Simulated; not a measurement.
# ZnSnO3: what the settings do to the optical spectrum

Settings are changed, step by step, from a base run on ZnSnO3.

Program: an electronic-structure code. Level of theory: DFT, PBE, plane-wave PAW, default files, scalar-relativistic, independent-particle optical response without local fields. Results are calculated unless marked as measured.

## 1. Starting point

Symmetry: R3c, No. 161, trigonal system. The conventional cell has a = 5.351 Å, b = 5.351 Å, c = 14.224 Å, α = 90.00°, β = 90.00°, γ = 120.00°. Nearest to Sn lie 6 O at 2.07 to 2.13 Å. Zn has 6 O at 2.03 to 2.36 Å nearest. Nearest to O lie 2 Zn at 2.03 to 2.36 Å and 2 Sn at 2.07 to 2.13 Å. Farther neighbours and most contacts between anions are not listed.

Coordinates:

```cif
data_structure
_symmetry_space_group_name_H-M 'R3c:H'
_symmetry_Int_Tables_number 161
_cell_length_a 5.3509
_cell_length_b 5.3509
_cell_length_c 14.2244
_cell_angle_alpha 90.000
_cell_angle_beta 90.000
_cell_angle_gamma 120.000
_cell_volume 352.71
loop_
_atom_site_label
_atom_site_type_symbol
_atom_site_symmetry_multiplicity
_atom_site_Wyckoff_symbol
_atom_site_fract_x
_atom_site_fract_y
_atom_site_fract_z
_atom_site_occupancy
Sn1 Sn 6 a 0.33333 0.66667 0.16851 1
Zn1 Zn 6 a 0.66667 0.33333 0.11741 1
O1 O 18 b 0.32187 0.35809 0.07089 1
```

## 2. Spectrum

With the density converged, the vertical transitions are summed over the zone.

input.yaml reads:

```yaml
crystal:
  lattice:
    - [2.6754450381, 1.5446689129, 4.7414820938]
    - [-2.6754450381, 1.5446689129, 4.7414820938]
    - [0.0, -3.0893378259, 4.7414820938]
  atoms:
    - { symbol: Sn, position: [0.501844, 0.501844, 0.501844] }
    - { symbol: Sn, position: [0.001844, 0.001844, 0.001844] }
    - { symbol: Zn, position: [0.784072, 0.784072, 0.784072] }
    - { symbol: Zn, position: [0.284072, 0.284072, 0.284072] }
    - { symbol: O, position: [0.392769, 0.107106, 0.712808] }
    - { symbol: O, position: [0.712808, 0.392769, 0.107106] }
    - { symbol: O, position: [0.107106, 0.712808, 0.392769] }
    - { symbol: O, position: [0.212808, 0.607106, 0.892769] }
    - { symbol: O, position: [0.607106, 0.892769, 0.212808] }
    - { symbol: O, position: [0.892769, 0.212808, 0.607106] }
kpoints:
  mp_grid: { grid: [5, 5, 5] }
scf:
  occupations: { method: fixed }
hamiltonian:
  xc: pbe
  pseudopotentials: { kind: paw }
output:
  optics:
    e_range: [0, 14]
    de: 0.05
    sigma: 0.1
    nscf_kmesh: { grid: [6, 6, 6] }
    bands: { spectra_wanted_up_to: 14 }
```

The run is started by

```bash
$ dft run input.yaml --threads 4 --pin off --max-ram 8192MiB --backend cpu --events-out ev --progress --plain --runs-dir out
```

Numbers of over 12 decimals in the logs are rounded to 6 here.

Output:

```text
[...]
Crystal: 10 atoms, lattice volume = 117.570 Å³
Basis set: ecut = 420 eV, 2295 PW (Γ)
Bands: 54, of which v1, the nominal top of the filled ones, is band 44 counted from 1 (43 counted from 0)
[...]
Space group: R3c (ITA 161), of the structure as read, at distance tolerance 4.9e-5 Å
k-points: 19 of 125 (time reversal used)
[...]
preconditioner: auto → Resta (q_TF=auto, 2.600 Å⁻¹)  ε∞=4.8  [insulator: Δε(μ)=1.073 eV  Ē_g=16.518 eV  n_scr=32 (ndim 8)  ℏωp=32.1 eV  f_vac=0.017  ε∞_Penn≈4.8]
[...]
SCF 1 converged in 10 iterations: F = -22091.230302 eV  dr2 = 6.42e-12
[...]
SCF converged after 10 iterations
Free energy (F): -22091.230302 eV
[...]
Fermi energy:    8.565405 eV
[...]
(head of the table of spectra)
# eps_inf(xx yy zz) = 5.239447 5.239447 5.085510
# eps_inf_bands = all
# eps_inf_summed_bands(xx yy zz) = 5.026791 5.026791 4.872710
# eps_inf_completed(xx yy zz) = 5.239447 5.239447 5.085510
# k_sum = mesh_cells
# eps2_relative_error = 0.0014
# eps_inf_relative_error = 0.0039
# f_sum_n_eff(xx yy zz) = 36.289815 36.289815 36.091663 of n_electrons = 88.000000
# f_sum_n_eff_momentum_only(xx yy zz) = 30.923994 30.923994 30.362145
# n_bands = 84
# n_bands_set_by = photon_energy
# valid_up_to_ev = 24.408484
# evaluated_top_ev = 47.600000
# all_electron_strengths = true
# band_completion = completed
# lanczos_steps = 8
# wanted_up_to_ev = 14.000000
# change_inside_cells = 0.0001 (estimated)
```

It took 39 s on 4 threads of Intel Xeon 6975P-C (Granite Rapids), shared host; peak memory 1.7 GiB; 2.5 min of CPU time.

This step gave:

```
electronic dielectric constant ε∞, mean over x, y and z (by symmetry where fewer were run)                                                          : 5.188
absorption onset, first axis (α over 10⁴ cm⁻¹, or the direct gap if that lies higher)                                                               : 1.751 eV
main peak of Im epsilon, first axis                                                                                                                 : 7.712 eV
photocurrent from vertical transitions in a film 500 nm thick on a perfect mirror (two passes), AM1.5G, no front reflection, all carriers collected : 25.85 mA/cm²
least direct gap on the mesh                                                                                                                        : 1.070 eV
bands summed                                                                                                                                        : 84
spectra valid up to                                                                                                                                 : 24.41 eV
program's estimate of the k-sum error in Im epsilon                                                                                                 : 0.14 %
electrons in the f-sum                                                                                                                              : 36.29
```

The Im ε has structure finer than the step of the table below, so its rows give means over 0.25 eV, whole bins alone (the curve runs from 0 to 14 eV). Peaks (eV: height): E ∥ x or y 6.700: 4.84, 7.700: 5.60, 11.300: 4.04; E ∥ z 6.250: 4.12, 8.050: 3.74, 10.900: 4.13.

Table of Im ε by photon energy; means over each step:

| photon energy (eV) | E ∥ x or y | E ∥ z |
| --- | --- | --- |
| 0.75 | 9.8e-6 | 0 |
| 1.00 | 0.00724 | 1.7e-4 |
| 1.25 | 0.0534 | 0.00344 |
| 1.50 | 0.111 | 0.177 |
| 1.75 | 0.319 | 0.977 |
| 2.00 | 0.896 | 1.35 |
| 2.25 | 1.28 | 1.48 |
| 2.50 | 1.53 | 1.55 |
| 2.75 | 1.67 | 1.59 |
| 3.00 | 1.77 | 1.61 |
| 3.25 | 1.84 | 1.62 |
| 3.50 | 1.90 | 1.62 |
| 3.75 | 1.96 | 1.62 |
| 4.00 | 2.05 | 1.63 |
| 4.25 | 2.19 | 1.75 |
| 4.50 | 2.45 | 2.20 |
| 4.75 | 2.65 | 2.45 |
| 5.00 | 2.90 | 2.45 |
| 5.25 | 2.88 | 2.62 |
| 5.50 | 3.07 | 2.88 |
| 5.75 | 3.03 | 3.16 |
| 6.00 | 2.72 | 3.84 |
| 6.25 | 3.23 | 4.06 |
| 6.50 | 4.08 | 3.70 |
| 6.75 | 4.64 | 3.37 |
| 7.00 | 4.44 | 3.19 |
| 7.25 | 4.39 | 3.46 |
| 7.50 | 4.41 | 3.63 |
| 7.75 | 5.39 | 3.32 |
| 8.00 | 5.12 | 3.60 |
| 8.25 | 4.87 | 3.28 |
| 8.50 | 4.35 | 3.33 |
| 8.75 | 3.98 | 3.40 |
| 9.00 | 3.80 | 3.18 |
| 9.25 | 3.57 | 3.31 |
| 9.50 | 3.74 | 3.64 |
| 9.75 | 3.54 | 3.51 |
| 10.00 | 3.28 | 3.42 |
| 10.25 | 2.99 | 3.26 |
| 10.50 | 2.94 | 3.60 |
| 10.75 | 3.10 | 4.02 |
| 11.00 | 3.63 | 3.87 |
| 11.25 | 3.93 | 3.53 |
| 11.50 | 3.64 | 3.46 |
| 11.75 | 3.38 | 3.53 |
| 12.00 | 3.12 | 3.72 |
| 12.25 | 2.96 | 3.30 |
| 12.50 | 3.12 | 3.02 |
| 12.75 | 2.95 | 2.88 |
| 13.00 | 2.94 | 3.01 |
| 13.25 | 2.65 | 2.90 |
| 13.50 | 2.45 | 2.74 |
| 13.75 | 2.48 | 2.46 |

## 3. Functional LDA

Another local or semilocal functional on the same cell shows how much of the result is the choice of functional.

This step: DFT, LDA, plane-wave PAW, default files, scalar-relativistic, independent-particle optical response without local fields.

Edit input.yaml of step 2 so:

```diff
@@ -21,3 +21,3 @@
 hamiltonian:
-  xc: pbe
+  xc: lda
   pseudopotentials: { kind: paw }
```

Output:

```text
[...]
Crystal: 10 atoms, lattice volume = 117.570 Å³
Basis set: ecut = 420 eV, 2295 PW (Γ)
Bands: 54, of which v1, the nominal top of the filled ones, is band 44 counted from 1 (43 counted from 0)
[...]
k-points: 19 of 125 (time reversal used)
[...]
SCF 1 converged in 11 iterations: F = -21583.681293 eV  dr2 = 2.39e-12
[...]
SCF converged after 11 iterations
Free energy (F): -21583.681293 eV
[...]
Fermi energy:    8.146372 eV
[...]
(head of the table of spectra)
# eps_inf(xx yy zz) = 5.440737 5.440737 5.293261
# eps_inf_bands = all
# eps_inf_summed_bands(xx yy zz) = 5.231673 5.231673 5.083808
# eps_inf_completed(xx yy zz) = 5.440737 5.440737 5.293261
# k_sum = mesh_cells
# eps2_relative_error = 0.0015
# eps_inf_relative_error = 0.0038
# f_sum_n_eff(xx yy zz) = 36.903029 36.903029 36.697057 of n_electrons = 88.000000
# f_sum_n_eff_momentum_only(xx yy zz) = 31.435064 31.435064 30.865050
# n_bands = 85
# n_bands_set_by = photon_energy
# valid_up_to_ev = 24.908502
# evaluated_top_ev = 47.850000
# all_electron_strengths = true
# band_completion = completed
# lanczos_steps = 8
# wanted_up_to_ev = 14.000000
# change_inside_cells = 0.0002 (estimated)
```

The job ended after 38 s (4 threads; peak memory 1.8 GiB).

Numbers from this step:

| Property | Result |
| --- | --- |
| electronic dielectric constant ε∞, mean over x, y and z (by symmetry where fewer were run) | 5.392 |
| absorption onset, first axis (α over 10⁴ cm⁻¹, or the direct gap if that lies higher) | 1.662 eV |
| main peak of Im epsilon, first axis | 7.528 eV |
| photocurrent from vertical transitions in a film 500 nm thick on a perfect mirror (two passes), AM1.5G, no front reflection, all carriers collected | 28.92 mA/cm² |
| least direct gap on the mesh | 0.9832 eV |
| bands summed | 85 |
| spectra valid up to | 24.91 eV |
| program's estimate of the k-sum error in Im epsilon | 0.15 % |
| electrons in the f-sum | 36.90 |

The Im ε, E ∥ x or y has structure finer than the step of the table below, so its rows give means over 0.5 eV, whole bins alone (the curve runs from 0 to 14 eV). Peaks (eV: height): base run 6.70: 4.84, 7.70: 5.60, 11.30: 4.04; functional LDA 6.55: 5.19, 7.55: 5.77, 11.10: 4.01.

The runs together, line E ∥ x or y. The Im ε, E ∥ x or y by photon energy; means over each step:

| photon energy (eV) | base run | functional LDA |
| --- | --- | --- |
| 0.5 | 0 | 0 |
| 1.0 | 0.0136 | 0.0292 |
| 1.5 | 0.125 | 0.196 |
| 2.0 | 0.854 | 1.04 |
| 2.5 | 1.52 | 1.63 |
| 3.0 | 1.76 | 1.86 |
| 3.5 | 1.90 | 2.00 |
| 4.0 | 2.05 | 2.19 |
| 4.5 | 2.44 | 2.64 |
| 5.0 | 2.84 | 3.02 |
| 5.5 | 3.05 | 3.17 |
| 6.0 | 2.84 | 3.16 |
| 6.5 | 4.08 | 4.61 |
| 7.0 | 4.50 | 4.55 |
| 7.5 | 4.62 | 5.21 |
| 8.0 | 5.13 | 5.18 |
| 8.5 | 4.36 | 4.31 |
| 9.0 | 3.77 | 3.81 |
| 9.5 | 3.68 | 3.71 |
| 10.0 | 3.26 | 3.17 |
| 10.5 | 2.96 | 3.22 |
| 11.0 | 3.57 | 3.89 |
| 11.5 | 3.67 | 3.59 |
| 12.0 | 3.14 | 3.15 |
| 12.5 | 3.05 | 3.07 |
| 13.0 | 2.88 | 2.76 |
| 13.5 | 2.48 | 2.50 |

ε∞ goes from 5.19 to 5.39, the least direct gap goes from 1.07 to 0.983 eV, the onset goes from 1.75 to 1.66 eV and the main peak goes from 7.71 to 7.53 eV, at about the same cost.

## 4. What came out

```json
{
 "electronic dielectric constant ε∞, mean over x, y and z (by symmetry where fewer were run) (independent particles)": "5.19",
 "absorption onset, first axis (α over 10⁴ cm⁻¹, or the direct gap if that lies higher)": "1.75 eV",
 "main peak of Im epsilon, first axis": "7.71 eV",
 "photocurrent from vertical transitions in a film 500 nm thick on a perfect mirror (two passes), AM1.5G, no front reflection, all carriers collected": "25.9 mA/cm²"
}
```

**Reading.** ε∞ moves in “functional LDA” (+4 %). The absorption coefficient passes 10⁴ cm⁻¹ only at 1.75 eV, 0.68 eV above the least direct gap: the lowest transitions are weak or forbidden for this polarisation, or few states take part. Excitons and phonon-assisted transitions are missing, and so are local fields; PBE gaps are as a rule too small, which pulls the onset down and ε∞ up. In the base run ε includes the program's bounded estimate of what the bands above those summed add. Spin-orbit coupling is left out although heavy atoms are present.

[Logs are printed without paths, hosts, clocks, repeated set-up lines and the standing remarks that a program may print on its own settings, such as how far it seeks lower states.]

[Hosts, paths, dates, database ids (printed as entryN), source tags and the programs' standing remarks are cut or masked in the printed files.]
